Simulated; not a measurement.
# Bands by layer and vacuum level of monolayer GeS, strain +1 %, part 3 of 3

Aim: the bands that angle-resolved photoemission would see on monolayer GeS, strain +1 %, and the vacuum level.

DFT, PBEsol, plane-wave PAW, scalar-relativistic; PAW set soft_1.

So far, gap on the k-mesh (eV): step 2 (the crystal that the slab is cut from) 1.05.

### Step 4. Layer-resolved bands, DOS and potential (continued)

Maxima picked by a test of local sharpness, so broad peaks and shoulders can be missing; peaks within 0.45 eV of a curve's cut are left out. Valence peaks, by row:

```
photon energy (eV)  binding energy (eV)  height (% of the maximum within 13 eV)  main shell  its share (%)
              21.2                 7.78                                   28.75        S 3p          91.79
              21.2                 5.83                                    7.19        S 3p          86.76
              21.2                 3.53                                   95.91        S 3p          76.55
              21.2                 2.38                                     100        S 3p          83.93
              21.2               0.8802                                   74.45        S 3p          73.34
               150                24.08                                    4563       Ge 3d          99.99
               150                12.38                                   73.81        S 3s          81.63
               150                 7.78                                   61.56        S 3p          45.64
               150                 5.93                                    17.3        S 3p          38.23
               150                 3.53                                   91.48        S 3p          85.44
               150                 2.38                                     100        S 3p          89.35
               150               0.8802                                   75.43        S 3p          77.07
               900                24.08                                    2387       Ge 3d          99.98
               900                12.38                                     100        S 3s          83.99
               900                 7.78                                   75.89       Ge 4s          65.02
               900                 3.53                                    66.4        S 3p          60.89
               900                 2.43                                    65.7        S 3p          69.86
               900               0.8802                                   66.52        S 3p          45.21
              1487                24.08                                    1338       Ge 3d          99.96
              1487                12.38                                     100        S 3s          85.13
              1487                 7.78                                   79.41       Ge 4s          73.55
              1487                 3.58                                   52.95        S 3p          50.65
              1487                 2.43                                   50.12        S 3p          61.11
              1487               0.8802                                   59.33       Ge 4s          36.84
              9252                24.08                                   86.14       Ge 3d          99.63
              9252                12.38                                   77.77        S 3s          84.22
              9252                 7.78                                     100       Ge 4s          91.13
              9252                 3.63                                   22.38       Ge 4s          38.15
              9252                 2.48                                   17.65       Ge 4p          33.18
              9252               0.8802                                   45.37       Ge 4s          75.16
```

From the valence-band maximum. The planar mean, electrostatic potential by z:

```
z (Å)  planar mean, electrostatic potential (eV)
  0.0                                       5.03
  0.5                                       5.03
  1.0                                       5.03
  1.5                                       5.03
  2.0                                       5.03
  2.5                                       5.03
  3.0                                       5.03
  3.5                                       5.03
  4.0                                       5.02
  4.5                                       5.02
  5.0                                       5.01
  5.5                                       4.94
  6.0                                       4.64
  6.5                                       3.32
  7.0                                      -1.82
  7.5                                      -7.84
  8.0                                      -7.49
  8.5                                     -0.556
  9.0                                       1.27
  9.5                                      -5.60
 10.0                                      -8.40
 10.5                                      -4.48
 11.0                                       2.04
 11.5                                       4.37
 12.0                                       4.88
 12.5                                       4.99
 13.0                                       5.02
 13.5                                       5.02
 14.0                                       5.03
 14.5                                       5.03
 15.0                                       5.03
 15.5                                       5.03
 16.0                                       5.03
 16.5                                       5.03
 17.0                                       5.03
 17.5                                       5.03
```

The intensity has structure finer than the step of the table below, so its rows give means over 1 eV, whole bins alone (the curve runs from -26.0 to 1.39 eV). Peaks (eV: height): Ge K-beta valence -12.7: 30.6, -3.1: 100.0; Ge K-beta valence, E along x -12.6: 33.5, -3.3: 106; Ge K-beta valence, E along y -12.8: 29.5, -3.1: 99.1; Ge K-beta valence, E along z -12.7: 28.9, -0.9: 119; Ge L3-N1 -7.7: 100.0, -0.8: 42.4.

Shapes are the site's partial DOS without matrix elements, which overweights lines from ligand s bands. Table of intensity by emission energy less the core level's binding energy, zero at the valence-band maximum; means over each step; 7 of 10 lines; values in % of the unpolarised maximum:

```
emission energy less the core level's binding energy (eV)  Ge K-beta valence  Ge K-beta valence, E along x  Ge K-beta valence, E along y  Ge K-beta valence, E along z  Ge L3-N1  S K-beta  S K-beta, E along x
                                                      -25              0.802                         0.798                         0.797                         0.810     0.261     0.293                0.292
                                                      -24              0.919                         0.920                         0.913                         0.926     0.300     0.449                0.445
                                                      -23               1.03                          1.02                          1.02                          1.04     0.344     0.288                0.285
                                                      -22               1.17                          1.16                          1.16                          1.18     0.401     0.210                0.209
                                                      -21               1.37                          1.36                          1.36                          1.39     0.477     0.209                0.207
                                                      -20               1.66                          1.65                          1.65                          1.68     0.583     0.227                0.226
                                                      -19               2.08                          2.07                          2.06                          2.10     0.734     0.257                0.255
                                                      -18               2.72                          2.72                          2.69                          2.75     0.970     0.299                0.296
                                                      -17               3.81                          3.80                          3.75                          3.88      1.39     0.359                0.355
                                                      -16               5.93                          5.87                          5.82                          6.11      2.32     0.456                0.446
                                                      -15               10.7                          10.5                          10.4                          11.1      5.44     0.688                0.646
                                                      -14               20.0                          20.0                          19.7                          20.2      13.9      1.38                 1.26
                                                      -13               29.1                          31.1                          28.3                          27.8      18.0      2.03                 1.92
                                                      -12               26.2                          29.4                          24.6                          24.7      12.2      1.72                 1.66
                                                      -11               16.0                          17.8                          15.1                          15.0      7.33      1.61                 1.65
                                                      -10               11.2                          12.1                          11.1                          10.5      10.2      2.54                 2.73
                                                       -9               11.7                          12.3                          12.2                          10.6      30.5      7.30                 8.23
                                                       -8               15.6                          16.4                          16.9                          13.7      86.5      22.9                 25.2
                                                       -7               20.1                          21.1                          21.8                          17.3      72.5      21.2                 22.6
                                                       -6               29.1                          31.6                          31.7                          23.9      35.1      15.3                 15.3
                                                       -5               53.2                          60.1                          57.2                          42.2      20.0      28.8                 32.0
                                                       -4               86.6                          95.1                          88.3                          76.6      17.1      70.3                 72.5
                                                       -3               98.7                           102                          98.2                          95.5      15.1      95.5                 89.9
                                                       -2               91.0                          78.5                          92.5                           102      19.4      89.9                 88.9
                                                       -1               82.2                          47.0                          83.2                           116      38.7      71.1                 67.9
                                                        0               54.8                          25.1                          53.2                          86.0      25.1      38.8                 26.1
```

Sums over each group's atoms; left-over states aren't shared out by site. Site centres, by row:

```
  group  element  shell  occupied states  centre of occupied part (eV)  centre up to the window's top (eV)
layer 1       Ge     4s            1.848                        -6.491                              -5.954
layer 1       Ge     4p            1.935                        -4.364                              0.5936
layer 1       Ge     3d            9.998                        -24.06                              -24.06
layer 1        S     3s            1.719                        -11.52                              -9.743
layer 1        S     3p            4.407                        -3.169                              -1.744
layer 2        S     3s            1.719                        -11.52                              -9.743
layer 2        S     3p            4.407                        -3.169                              -1.744
layer 2       Ge     4s            1.848                        -6.491                              -5.954
layer 2       Ge     4p            1.935                        -4.364                              0.5936
layer 2       Ge     3d            9.998                        -24.06                              -24.06
```

Window up to 5.3 eV. Shell moments, by row:

```
element  shell  occupied states an atom  centre of occupied part (eV)  rms width of occupied part (eV)  centre up to the window's top (eV)  rms width up to the window's top (eV)
     Ge     4s                    1.848                        -6.491                            3.678                              -5.954                                  4.225
     Ge     4p                    1.935                        -4.364                            4.061                              0.5936                                  4.615
     Ge     3d                    9.998                        -24.06                           0.5853                              -24.06                                 0.6746
      S     3s                    1.719                        -11.52                            2.931                              -9.743                                   5.51
      S     3p                    4.407                        -3.169                            2.394                              -1.744                                   3.55
```

Broadened DOS, unweighted empty DOS against E, zero at the valence-band maximum; read off at these points:

E (eV), broadened DOS, unweighted empty DOS (states/eV/cell) and a bar:
```
    -0.96       0.00 
    -0.66       0.00 
    -0.46       0.00 
    -0.16       0.00 
     0.04       0.00 
     0.14       0.00 
     0.34       0.00 
     0.64       0.00 
     0.94       0.00 
     1.14       0.02 
     1.44       0.16 #
     1.74       0.71 ######
     1.94       1.40 ###########
     2.24       2.31 ###################
     2.54       3.29 ###########################
     2.74       3.58 #############################
     3.04       2.97 ########################
     3.34       3.25 ##########################
     3.54       3.63 #############################
     3.64       3.71 ##############################
     3.84       3.63 #############################
     4.14       3.36 ###########################
     4.34       3.09 #########################
     4.64       3.28 ###########################
```

The spectra weight each projected shell by its atomic cross section (Dirac–Hartree–Slater) and angular factor, for unpolarised light with the analyser at 54.7° from the beam. Broadening, on top of any smearing of the DOS itself: a Gaussian of 0.45 eV and a Lorentzian of 0.05 eV plus 0.03 times the binding energy (full widths), Fermi edge at 77 K. Each atom is damped by exp[−depth/(λ cos θ)], θ = 45° from the normal, λ from the universal curve. Curves are cut 10 eV under the photon energy, above any shell that the free atom's threshold puts out of reach, or at the lower edge of the window: 11.2 eV at 21.2 eV, 26 eV at 150 eV, 26 eV at 900 eV, 26 eV at 1486.7 eV and 26 eV at 9251.7 eV. Dipole terms alone, which is rough above 3 keV; no background, satellites or final-state effects.

Share of each shell in the spectrum's area (%), by photon energy:

```
shell  21.2 eV  150 eV  900 eV  1486.7 eV  9251.7 eV
Ge 4s      0.1     0.8     3.0        5.8       41.7
Ge 4p     20.2     0.4     1.8        2.9        6.3
Ge 3d      0.0    92.5    86.6       79.4       23.6
 S 3s      0.0     1.7     4.3        7.1       25.2
 S 3p     79.8     4.7     4.3        4.7        3.2
```

Regions along c: top from 10.0 to 14.1 Å, middle from 8.2 to 9.4 Å. The top region's edge passes close to a layer, so the weights are only a guide.

States with weight above 0.08 nearest the zero at X of the zone, within the window kept, -7.1 to 4.1 eV (levels that the program groups as degenerate share a row):

```
E (eV)  weight, total  weight, top  weight, middle
 -3.19           2.00         0.42            0.57
 -2.22           2.00         0.44            0.47
 -0.93           2.00         0.56            0.38
  1.92           2.00         0.54            0.27
  2.74           2.00         0.50            0.30
  3.95           2.00         0.61            0.28
```

States with weight above 0.08 nearest the zero at Γ of the zone, within the window kept, -7.1 to 4.1 eV (levels that the program groups as degenerate share a row):

```
E (eV)  weight, total  weight, top  weight, middle
 -4.87           1.00         0.28            0.18
 -4.14           1.00         0.31            0.21
 -3.56           1.00         0.19            0.26
 -3.04           1.00         0.17            0.23
 -1.57           1.00         0.23            0.10
 -1.57           1.00         0.27            0.09
 -0.04           1.00         0.34            0.21
  1.90           1.00         0.33            0.14
  2.78           1.00         0.19            0.25
  3.55           1.00         0.24            0.17
```

States with weight above 0.08 nearest the zero at Y of the zone, within the window kept, -7.1 to 4.1 eV (levels that the program groups as degenerate share a row):

```
E (eV)  weight, total  weight, top  weight, middle
 -2.54           2.00         0.59            0.56
 -2.06           2.00         0.38            0.36
 -0.35           2.00         0.43            0.46
  2.27           2.00         0.56            0.23
  3.61           2.00         0.50            0.29
  3.83           2.00         0.62            0.28
```

States with weight above 0.08 nearest the zero at S of the zone, within the window kept, -7.1 to 4.1 eV (levels that the program groups as degenerate share a row):

```
E (eV)  weight, total  weight, top  weight, middle
 -4.44           2.00         0.42            0.46
 -3.66           2.00         0.50            0.34
 -1.23           2.00         0.67            0.36
  3.66           2.00         0.59            0.43
```

The largest force component on a free atom is 0.019 eV/Å, so the atoms are at rest for these settings too.

### Step 5. What came out

```
ionisation potential          : 5.03 eV
electron affinity (Kohn–Sham) : 3.46 eV
```

In words: The valence top of monolayer GeS, strain +1 % lies 5.03 eV below the vacuum and the lowest empty level 3.46 eV. The gap on the path is indirect, from a point between Γ and Y to a point between X and Γ. The scalar-relativistic gap is 0.51 eV wider than in the crystal as given, the usual direction, since the bands that disperse along the stacking narrow in few sheets; relaxation of the sheet may add to it. At 21.2 eV the valence spectrum has its highest listed peaks within 10.8 eV at 0.9 eV (S 3p), 2.4 eV (S 3p), 3.5 eV (S 3p) and 7.8 eV (S 3p). At 1486.7 eV the valence spectrum has its highest listed peaks within 13 eV at 0.9 eV (mixed, Ge 4s leading), 2.4 eV (S 3p), 3.6 eV (S 3p), 7.8 eV (Ge 4s) and 12.4 eV (S 3s), and the deeper Ge 3d line at 24.1 eV is higher still (without the spin–orbit splitting that a measurement shows). The shell named is the one with most of the intensity, cross sections included, not always the one with most states there. In the main run, from 1486.7 eV towards hard X-rays the Ge 4s share grows by 36 points, as its cross section falls more slowly with photon energy than those of the shells it gains on. The strain counts from the parent's lattice, not from this functional's own. Where the k-mesh misses a band edge that the path finds, ionisation potential and affinity are moved to the path's edges (step: bands). Semilocal functionals put filled localised shells such as Ge 3d too near the top of the filled states. The affinity uses the Kohn–Sham gap, which is too small, so the true affinity is lower and the true ionisation potential usually higher.

Wall times of the underlying runs (GeS, cutoff 420 eV), all on 4 threads of Intel Xeon 6975P-C (Granite Rapids), shared host:

| run | level | atoms | k-mesh | dense mesh | wall time |
| --- | --- | --- | --- | --- | --- |
| SCF and DOS | PBEsol | 8 | 4×8×6 | 4×12×10 | 9.6 s |
| relaxation of atoms | PBEsol+D3(BJ) | 4 | 6×6×1 | – | 4.8 s |
| SCF, states at listed k-points and DOS | PBEsol | 4 | 8×6×1 | – | 6.3 s |

[Logs are printed without paths, hosts, clocks, repeated set-up lines and the standing remarks that a program may print on its own settings, such as how far it seeks lower states.]

[Hosts, paths, dates, database ids (printed as entryN), source tags and the programs' standing remarks are cut or masked in the printed files.]

[Maps of the electrostatic potential energy from the program leave out the sawtooth potential of an applied field or a dipole correction, so their vacuum need not be flat; work functions include it.]
